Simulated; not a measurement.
# MnF3: parallel and opposed starts

Wanted: the moments of MnF3 and the energy of each order that was tried.

Main program and level: unnamed code; r²SCAN with U = 2 eV on Mn d; plane-wave spin-polarised DFT, collinear, default PAW files, self-consistent single point.

## (1) The structure

It takes space group C2/c (No. 15, monoclinic). Conventional cell: a = 8.904 Å, b = 5.037 Å, c = 5.493 Å, α = 90.00°, β = 125.40°, γ = 90.00°. Nearest to Mn lie 6 F at 1.79 to 2.09 Å. F has 2 Mn at 1.79 to 2.09 Å nearest. F has 2 Mn at 1.91 Å nearest. Farther neighbours and most contacts between anions are not listed.

Structure file:

```cif
data_structure
_symmetry_space_group_name_H-M 'C2/c'
_symmetry_Int_Tables_number 15
_cell_length_a 8.9040
_cell_length_b 5.0370
_cell_length_c 5.4932
_cell_angle_alpha 90.000
_cell_angle_beta 125.402
_cell_angle_gamma 90.000
_cell_volume 200.82
loop_
_atom_site_label
_atom_site_type_symbol
_atom_site_symmetry_multiplicity
_atom_site_Wyckoff_symbol
_atom_site_fract_x
_atom_site_fract_y
_atom_site_fract_z
_atom_site_occupancy
Mn1 Mn 4 d 0.25000 0.25000 0.50000 1
F1 F 8 f 0.80400 0.96400 0.23200 1
F2 F 4 e 0.00000 0.36700 0.25000 1
```

## (2) Order 1, typed as ferro ++

The first start has every moment pointing the same way.

Contents of input.yaml:

```yaml
crystal:
  lattice:
    - [4.452, -2.5185, 0.0]
    - [4.452, 2.5185, 0.0]
    - [-3.1822884822, 0.0, 4.4775418357]
  atoms:
    - { symbol: Mn, position: [0.0, 0.5, 0.5], spin: 4.5 }
    - { symbol: Mn, position: [0.5, 0.0, 0.0], spin: 4.5 }
    - { symbol: F, position: [0.84, 0.768, 0.232] }
    - { symbol: F, position: [0.232, 0.16, 0.268] }
    - { symbol: F, position: [0.16, 0.232, 0.768] }
    - { symbol: F, position: [0.768, 0.84, 0.732] }
    - { symbol: F, position: [0.633, 0.367, 0.25] }
    - { symbol: F, position: [0.367, 0.633, 0.75] }
magnetization:
  spin_polarized: true
kpoints:
  mp_grid: { grid: [8, 8, 8] }
hamiltonian:
  xc: r2scan
  hubbard:
    sites: [{ species: Mn, l: d, u_eff: 2.0 }]
    projectors: ortho-atomic
scf:
  occupations: { method: fermi_dirac, width: 0.02 }
checkpoint:
  write: ground.run
  compress: false
  write_wavefunctions: false
  write_every: 100000
output:
  write_density: true
  write_potential: true
  elf: true
  volumetric_format: npy
```

On the command line:

```
dft run input.yaml --threads 4 --pin off --max-ram 8192MiB --backend cpu --events-out ev --progress --plain --runs-dir out
```

Numbers of over 12 decimals in the logs are rounded to 6 here.

What it wrote:

```text
Engine: dft, x86_64-unknown-linux-gnu
Pseudopotentials: kind: paw
Pseudopotential: Mn, paw, valence charge 15, recommended cutoff 500 eV (meta_gga), Mn.paw
Pseudopotential: F, paw, valence charge 7, recommended cutoff 500 eV (meta_gga), F.paw
Functional definition: r2SCAN
  parameter k0 = 0.174
  parameter k1 = 0.065
  parameter a1 = 4.9479
  exchange = r2scan_x(k0 = k0, k1 = k1, a1 = a1)
  correlation = r2scan_c
Crystal: 8 atoms, lattice volume = 100.408 Å³
Basis set: ecut = 500 eV, 2551 PW (Γ), exchange–correlation on 160×160×180 points (64 copies of the dense FFT grid, shifted against one another)
Bands: 49, of which v1, the nominal top of the filled ones, is band 36 counted from 1 (35 counted from 0)
Symmetry: 4 space group operations
Space group: C2/c (ITA 15), of the structure as read, at distance tolerance 4.6e-5 Å
Magnetic group: BNS 15.85 (UNI 92), of the structure as read, at distance tolerance 4.6e-5 Å
k-points: 150 of 512
Non-local potential: Mn, projectors of the file, l = 0: 3, l = 1: 2, l = 2: 3, l = 3: 1
Non-local potential: F, projectors of the file, l = 0: 2, l = 1: 2, l = 2: 1
PAW form: soft (Blöchl's): semilocal exchange-correlation on the pseudo side does not see the compensation charge
PAW frozen core: Mn, regenerated for the run's functional (the file was generated under x = pbe(κ = 0.804, μ = 0.219515), c = pbe(β = 0.066725))
PAW frozen core: F, regenerated for the run's functional (the file was generated under x = pbe(κ = 0.804, μ = 0.219515), c = pbe(β = 0.066725))
PAW one-centre angular grid: Mn, 590 points (default); XC on 160 Gauss nodes
PAW one-centre angular grid: F, 302 points (default); XC on 160 Gauss nodes
Initial density: superposition of atomic densities (chi_scale 0.1, normalization cell, long waves kept (reshape's long-wave potential 0.04 eV rms))
Starting moments: Σ|m| = 9 μB on 2 of 8 sites
Initial wavefunctions: pseudopotential atomic-orbital guess
Functional: x = r2scan, c = r2scan; τ floored in thin density (d = 2e-4 eV/Å³)
SCF iter   1: F=—  HF=-12683.164498 eV  |F-HF|=—  |Δ(HF+E_count)|=         —  Δρ=3.14e-1 (↑1.39e-1 ↓3.14e-1)  dr2=1.99e2  dr2_τ=9.40e-1  dr2_m=7.69e0  M=6.932 μB ∫|m|=6.950 μB  β_m=0.30  ethr=3.10e-3  ⟨swp⟩=6.2  Hψ=57908  notcnv=0
preconditioner: auto → Kerker (q_TF=auto, 2.581 Å⁻¹)  [metal: Δε(μ)=0.001 eV  Ē_g=15.423 eV  σ=0.020 eV  W_gap=0.01  n_scr=26 (ndim 8)  ℏωp=27.7 eV  f_vac=0.131  D(μ)=11.30/eV (n_scr^D=162)]
spin=Collinear: Kerker preconditioning applied to the charge; magnetization (m = ρ↑ − ρ↓) channel mixes plain (no charge-response kernel on spin).
SCF iter   2: F=—  HF=-12666.543607 eV  |F-HF|=—  |Δ(HF+E_count)|=    1.66e1  Δρ=5.45e-2 (↑5.44e-2 ↓5.45e-2)  dr2=4.33e0  dr2_τ=5.37e-1  dr2_m=7.14e-1  M=8.000 μB ∫|m|=8.280 μB  β_m=1.00  ethr=3.10e-3  ⟨swp⟩=4.0  Hψ=36441  notcnv=0  defer=1344  κ⁻¹=1.0e0(r=1)
SCF iter   3: F=—  HF=-12667.705842 eV  |F-HF|=—  |Δ(HF+E_count)|=    1.16e0  Δρ=3.05e-2 (↑3.05e-2 ↓2.56e-2)  dr2=1.61e0  dr2_τ=3.81e-2  dr2_m=2.59e-2  M=8.000 μB ∫|m|=8.310 μB  β_m=1.00  ethr=3.10e-3  ⟨swp⟩=3.0  Hψ=31486  notcnv=0  defer=1472  κ⁻¹=1.3e-3(r=2)
SCF iter   4: F=—  HF=-12669.407114 eV  |F-HF|=—  |Δ(HF+E_count)|=    1.70e0  Δρ=1.53e-2 (↑1.53e-2 ↓1.17e-2)  dr2=6.16e-1  dr2_τ=1.15e-2  dr2_m=1.58e-2  M=8.000 μB ∫|m|=8.353 μB  β_m=1.20  ethr=2.24e-3  ⟨swp⟩=3.0  Hψ=30378  notcnv=0  defer=1481
Mixer restart at iter 4: flushing history
spin-set hold released at iteration 4 (site moments contracting): the magnetisation degrees of freedom join the quasi-Newton model from the next iteration; the mixer history was flushed
SCF iter   5: F=—  HF=-12669.618766 eV  |F-HF|=—  |Δ(HF+E_count)|=   2.12e-1  Δρ=7.89e-3 (↑7.89e-3 ↓6.61e-3)  dr2=1.93e-1  dr2_τ=3.09e-3  dr2_m=7.52e-3  M=8.000 μB ∫|m|=8.322 μB  β_m=1.20  ethr=8.56e-4  ⟨swp⟩=2.6  Hψ=20935  notcnv=0  defer=1491  κ⁻¹=1.0e0(r=1)
SCF iter   6: F=—  HF=-12669.944583 eV  |F-HF|=—  |Δ(HF+E_count)|=   3.26e-1  Δρ=6.15e-3 (↑6.15e-3 ↓5.53e-3)  dr2=1.27e-1  dr2_τ=1.37e-3  dr2_m=4.05e-4  M=8.000 μB ∫|m|=8.285 μB  β_m=1.20  ethr=2.68e-4  ⟨swp⟩=2.0  Hψ=22221  notcnv=0  defer=1499  κ⁻¹=8.4e-2(r=2)
SCF iter   7: F=—  HF=-12670.113500 eV  |F-HF|=—  |Δ(HF+E_count)|=   1.69e-1  Δρ=4.65e-3 (↑4.65e-3 ↓3.69e-3)  dr2=6.78e-2  dr2_τ=6.23e-4  dr2_m=7.25e-4  M=8.000 μB ∫|m|=8.250 μB  β_m=1.20  ethr=1.77e-4  ⟨swp⟩=2.1  Hψ=21163  notcnv=0  defer=1499  κ⁻¹=4.3e-2(r=3)
SCF iter   8: F=—  HF=-12670.167884 eV  |F-HF|=—  |Δ(HF+E_count)|=   5.44e-2  Δρ=1.60e-3 (↑1.47e-3 ↓1.60e-3)  dr2=9.36e-3  dr2_τ=1.36e-4  dr2_m=5.06e-5  M=8.000 μB ∫|m|=8.194 μB  β_m=1.20  ethr=9.41e-5  ⟨swp⟩=2.9  Hψ=28331  notcnv=0  defer=1498  κ⁻¹=2.8e-3(r=4)
SCF iter   9: F=—  HF=-12670.175484 eV  |F-HF|=—  |Δ(HF+E_count)|=   7.60e-3  Δρ=1.07e-3 (↑1.07e-3 ↓1.03e-3)  dr2=5.06e-3  dr2_τ=6.38e-5  dr2_m=9.54e-6  M=8.000 μB ∫|m|=8.191 μB  β_m=1.20  ethr=1.30e-5  ⟨swp⟩=2.0  Hψ=16603  notcnv=0  defer=1501  κ⁻¹=1.9e-3(r=5)
SCF iter  10: F=—  HF=-12670.187098 eV  |F-HF|=—  |Δ(HF+E_count)|=   1.16e-2  Δρ=7.80e-4 (↑7.80e-4 ↓5.85e-4)  dr2=1.54e-3  dr2_τ=2.05e-5  dr2_m=2.15e-5  M=8.000 μB ∫|m|=8.188 μB  β_m=1.20  ethr=7.03e-6  ⟨swp⟩=2.0  Hψ=26396  notcnv=0  defer=1501  κ⁻¹=2.4e-4(r=6)
SCF iter  11: F=—  HF=-12670.187805 eV  |F-HF|=—  |Δ(HF+E_count)|=   7.06e-4  Δρ=4.95e-4 (↑4.95e-4 ↓4.48e-4)  dr2=6.46e-4  dr2_τ=1.13e-5  dr2_m=5.09e-6  M=8.000 μB ∫|m|=8.189 μB  β_m=1.20  ethr=2.14e-6  ⟨swp⟩=1.4  Hψ=13378  notcnv=0  defer=1501  κ⁻¹=2.0e-4(r=7)
SCF iter  12: F=—  HF=-12670.188128 eV  |F-HF|=—  |Δ(HF+E_count)|=   3.24e-4  Δρ=1.69e-4 (↑1.44e-4 ↓1.69e-4)  dr2=4.31e-5  dr2_τ=1.62e-6  dr2_m=6.60e-7  M=8.000 μB ∫|m|=8.192 μB  β_m=1.20  ethr=8.97e-7  ⟨swp⟩=2.0  Hψ=23369  notcnv=0  defer=1501  κ⁻¹=3.7e-5(r=8)
SCF iter  13: F=—  HF=-12670.188200 eV  |F-HF|=—  |Δ(HF+E_count)|=   7.23e-5  Δρ=1.33e-4 (↑1.33e-4 ↓1.22e-4)  dr2=2.88e-5  dr2_τ=8.50e-7  dr2_m=1.92e-7  M=8.000 μB ∫|m|=8.193 μB  β_m=1.20  ethr=5.99e-8  ⟨swp⟩=2.0  Hψ=20140  notcnv=0  defer=1501  κ⁻¹=3.5e-5(r=8)
SCF iter  14: F=—  HF=-12670.188254 eV  |F-HF|=—  |Δ(HF+E_count)|=   5.37e-5  Δρ=3.71e-5 (↑3.71e-5 ↓3.33e-5)  dr2=3.21e-6  dr2_τ=5.75e-8  dr2_m=3.71e-8  M=8.000 μB ∫|m|=8.194 μB  β_m=1.20  ethr=4.01e-8  ⟨swp⟩=2.0  Hψ=22887  notcnv=0  defer=1501  κ⁻¹=8.3e-6(r=8)
SCF iter  15: F=—  HF=-12670.188259 eV  |F-HF|=—  |Δ(HF+E_count)|=   5.02e-6  Δρ=2.72e-5 (↑2.65e-5 ↓2.72e-5)  dr2=1.24e-6  dr2_τ=3.71e-8  dr2_m=1.14e-8  M=8.000 μB ∫|m|=8.194 μB  β_m=1.20  ethr=4.46e-9  ⟨swp⟩=2.4  Hψ=23857  notcnv=0  defer=1501  κ⁻¹=5.4e-6(r=8)
SCF iter  16: F=—  HF=-12670.188267 eV  |F-HF|=—  |Δ(HF+E_count)|=   7.90e-6  Δρ=1.02e-5 (↑9.13e-6 ↓1.02e-5)  dr2=2.63e-7  dr2_τ=6.30e-9  dr2_m=3.90e-9  M=8.000 μB ∫|m|=8.194 μB  β_m=1.20  ethr=1.73e-9  ⟨swp⟩=2.0  Hψ=23789  notcnv=0  defer=1501  κ⁻¹=2.6e-5(r=8)
SCF iter  17: F=—  HF=-12670.188267 eV  |F-HF|=—  |Δ(HF+E_count)|=   4.09e-7  Δρ=6.85e-6 (↑6.85e-6 ↓6.60e-6)  dr2=1.19e-7  dr2_τ=2.77e-9  dr2_m=6.36e-10  M=8.000 μB ∫|m|=8.194 μB  β_m=1.20  ethr=1.39e-10  ⟨swp⟩=10.6  Hψ=59208  notcnv=0  κ⁻¹=6.5e-6(r=8)
SCF iter  18: F=-12670.188268 eV  HF=-12670.188268 eV  |F-HF|=3.97e-8  |Δ(HF+E_count)|=   1.15e-7  Δρ=2.79e-6 (↑2.79e-6 ↓2.52e-6)  dr2=1.89e-8  dr2_τ=4.35e-10  dr2_m=1.99e-10  M=8.000 μB ∫|m|=8.194 μB  ethr=1.39e-10  ⟨swp⟩=4.0  Hψ=39993  notcnv=0
SCF 1 converged in 18 iterations: F = -12670.188268 eV  dr2 = 1.89e-8
  greatest PAW one-centre occupation: 1.003 electrons in one spin orbital (limit 2), on the Mn atom at site 1 (counted from 0), in its partial waves of l = 1
this state was not tested for a lower state beside it, because the mixer in use, unlike msr1, does not test its closes by its own steps (another_mixer; see scf.mixing.algorithm and scf.lower_state_search)
SCF converged after 18 iterations
Magnetization: 8.0000 μB (40.0000 up, 32.0000 down)
Absolute magnetization: 8.2078 μB (∫|ρ↑−ρ↓|, with the PAW one-centre terms)
Spin contamination: 0.0637 ħ² per cell (⟨S²⟩ above its minimum at these occupations)
Per-site moments (μB) at R_I (Å): [(3.261974, 0.740280), (3.261974, 0.740280), (0.037185, 0.740280), (0.037185, 0.740280), (0.037185, 0.740280), (0.037185, 0.740280), (0.023373, 0.787697), (0.023373, 0.787697)]
Free energy (F): -12670.188268 eV
Harris-Foulkes:  -12670.188268 eV  (|F-HF|=3.97e-8)
Internal energy: -12670.188268 eV  (E = F + TS)
E sigma→0 (E₀):  -12670.188268 eV
Fermi energy:    4.019271 eV
--- Per-component energies (eV) ---
  E_band       = -1131.401442
  E_kinetic    = 1837.325244
  E_local      = -9217.854045  (includes V_loc(G=0)·N_el)
  E_nonlocal   = 930.437971
  E_hartree    = 3652.271453
  E_xc         = -689.031118
  E_vxc        = -1010.676120  (∫ρ·V_xc dr)
  E_hubbard    = 1.551300  (on-site DFT+U / exact-exchange correction)
  E_vhub       = -6.749757  (the Hubbard potential's part of the band-sum identity)
  E_paw        = -3838.852549  (= ΣΔE_a)
  E_vpaw       = -1040.847666  (= ΣTr[D̂ρ^β])
  E_aug_tail   = 0.006267  (compensation charges beyond the density's cutoff)
  E_vtau       = 72.417139  (kinetic-family band-sum trace: ∫τ·v_τ [+ j·A + Jᵃ·Aᵃ] dr)
  E_ewald      = -5345.288355
  E_core_change = -0.754435  (= ΣΔE_core)
  E_smearing   = -0.000000  (= −TS)
  E_closure    = -0.000000  (closes the sum)
  Σ components = -12670.188268   (vs F -12670.188268, Δ=0.00e0)
--- Band table (eV; the first three rows and the last of 300) ---
  k-point 0 ↑: bands = [... 32 lower, 0.7160, 0.7493, 1.0328, 1.4685, 1.4895, 1.8189, 2.5899, 2.6353, ... 9 higher]
  k-point 1 ↑: bands = [... 32 lower, 0.7610, 0.9663, 1.1789, 1.5137, 1.5375, 1.7895, 2.6193, 2.6447, ... 9 higher]
  k-point 2 ↑: bands = [... 32 lower, 1.0120, 1.2135, 1.3392, 1.6105, 1.6275, 1.7083, 2.7047, 2.7181, ... 9 higher]
  k-point 149 ↓: bands = [... 32 lower, 7.7014, 7.7014, 7.7821, 7.7821, 7.8088, 7.8088, 8.3922, 8.3922, ... 9 higher]
Occupation matrices written to <dir>
```

It took 61 s on 4 threads of AMD EPYC 7B13 (Zen 3), shared host; peak memory 1.9 GiB.

Site moment by atom:

```tsv
atom	site moment (μB)
Mn1	3.26
Mn2	3.26
F3	0.04
F4	0.04
F5	0.04
F6	0.04
F7	0.02
F8	0.02
```

The run ends ferromagnetic, with moments up to 3.26 μB.

Spin density in the ab plane of the conventional cell at fractional z = 0.232, with atoms of F within 0.2 Å of it.

Ten even steps from '_' (-0.04 e/Å³) to '@' (0.16 e/Å³), each cell a mean:
```
::::::++**##--::::::..::==--::::::::--@@%%**::::::
::::::::____::--==--..__++==::::::::::::::--::::::
::::::::....::++**==::..==--::------::....::::::::
::::::::::::--++##++::::::::::--==--::::::::::::::
::::::::::::::--==--::::::::::::::::::::::::::::::
::::::::::::......::::::::::::::....::::::::::::::
::::::::::::==::__::::::::::::::==**++::::::::::::
==::::::::::**@@##--::::::::::--**##**::::::::..--
**::::::::::::::--::::::::::::::::__..::----::....
==::::------::..::::::::::::::::....::==**++--..::
::::::--==--::::::::::::::::::::::::::==****==::::
::::::::::::::::::::::::::::::::::::::----==--::::
::::::....::::::::::::::::::::::::::::......::::::
::::::--++##--::::::::::::::::::::::::==__::::::::
```
Columns run along a (8.9 Å), rows up along b (5.0 Å), edges of the conventional cell, whose origin can differ from the input's. Atoms in or near the plane, at fractional coordinates: F at (0.30, 0.46), F at (0.80, 0.96), F at (0.20, 0.96), F at (0.70, 0.46), F at (0.00, 0.37), F at (0.50, 0.87).

Valence density in the ab plane of the conventional cell at fractional z = 0.232, with atoms of F within 0.2 Å of it. It is the smooth field of the valence electrons, not physical close to the nuclei.

Ten steps, logarithmic in the rise over the least value, from '_' (0 e/Å³) to '@' (12 e/Å³), each cell a mean:
```
__..--##@@@@**::....--**%%##==....::++@@@@%%==..__
____::++####==::..::++%%@@%%++::..::==##%%**--..__
____..::----::::::::==##@@##==::....::--==--..____
________......::::::--==++==--............________
__________..::----::..::::::....::::::..__________
..________::==**++--..______..--++++==::________..
==::..__..--##@@%%++::______::++%%%%##--..__..::==
%%++::....--##@@@@**::______::++%%@@##==....::++##
@@##--....--**####==::______..==**##**--....--**@@
%%**--......--==--::__________::--==--::::::--**%%
++==::............______________........::::::--++
::....::::::..______________________..::--::....::
__..::==++++--..______......______..--++**==::..__
__..--**%%%%++::____..--==--::____::++%%@@##==..__
```
Columns run along a (8.9 Å), rows up along b (5.0 Å), edges of the conventional cell, whose origin can differ from the input's. Atoms in or near the plane, at fractional coordinates: F at (0.30, 0.46), F at (0.80, 0.96), F at (0.20, 0.96), F at (0.70, 0.46), F at (0.00, 0.37), F at (0.50, 0.87).

ELF in the ab plane of the conventional cell at fractional z = 0.232, with atoms of F within 0.2 Å of it. It is the smooth field of the valence electrons, not physical close to the nuclei.

Values, 8 rows by 16 columns, each cell a mean:
```
0.08 0.60 0.77 0.72 0.53 0.09 0.46 0.75 0.74 0.54 0.09 0.52 0.72 0.74 0.65 0.12
0.03 0.27 0.53 0.45 0.16 0.08 0.36 0.73 0.73 0.46 0.07 0.16 0.47 0.56 0.32 0.04
0.06 0.02 0.03 0.10 0.24 0.22 0.12 0.33 0.36 0.13 0.23 0.26 0.11 0.04 0.02 0.05
0.58 0.23 0.06 0.49 0.73 0.72 0.46 0.06 0.04 0.41 0.74 0.75 0.53 0.07 0.18 0.55
0.74 0.54 0.09 0.52 0.72 0.74 0.65 0.12 0.08 0.60 0.77 0.72 0.53 0.09 0.46 0.75
0.73 0.46 0.07 0.16 0.47 0.56 0.32 0.04 0.03 0.27 0.53 0.45 0.16 0.08 0.36 0.73
0.36 0.13 0.23 0.26 0.11 0.04 0.02 0.05 0.06 0.02 0.03 0.10 0.24 0.22 0.12 0.33
0.04 0.41 0.74 0.75 0.53 0.07 0.18 0.55 0.58 0.23 0.06 0.49 0.73 0.72 0.46 0.06
```
Columns run along a (8.9 Å), rows up along b (5.0 Å), edges of the conventional cell, whose origin can differ from the input's. Atoms in or near the plane, at fractional coordinates: F at (0.30, 0.46), F at (0.80, 0.96), F at (0.20, 0.96), F at (0.70, 0.46), F at (0.00, 0.37), F at (0.50, 0.87).

(Part 1 of 2 ends here.)

[Logs and program files are shortened in this print: banners, set-up blocks, solver, clock and traceback lines can be left out without a mark of their own.]

[Logs are printed without paths, hosts, clocks, repeated set-up lines and the standing remarks that a program may print on its own settings, such as how far it seeks lower states.]

[Hosts, paths, dates, database ids (printed as entryN), source tags and the programs' standing remarks are cut or masked in the printed files.]

[Where a cell is said to come from a database of computed structures, the database is the Materials Project.]
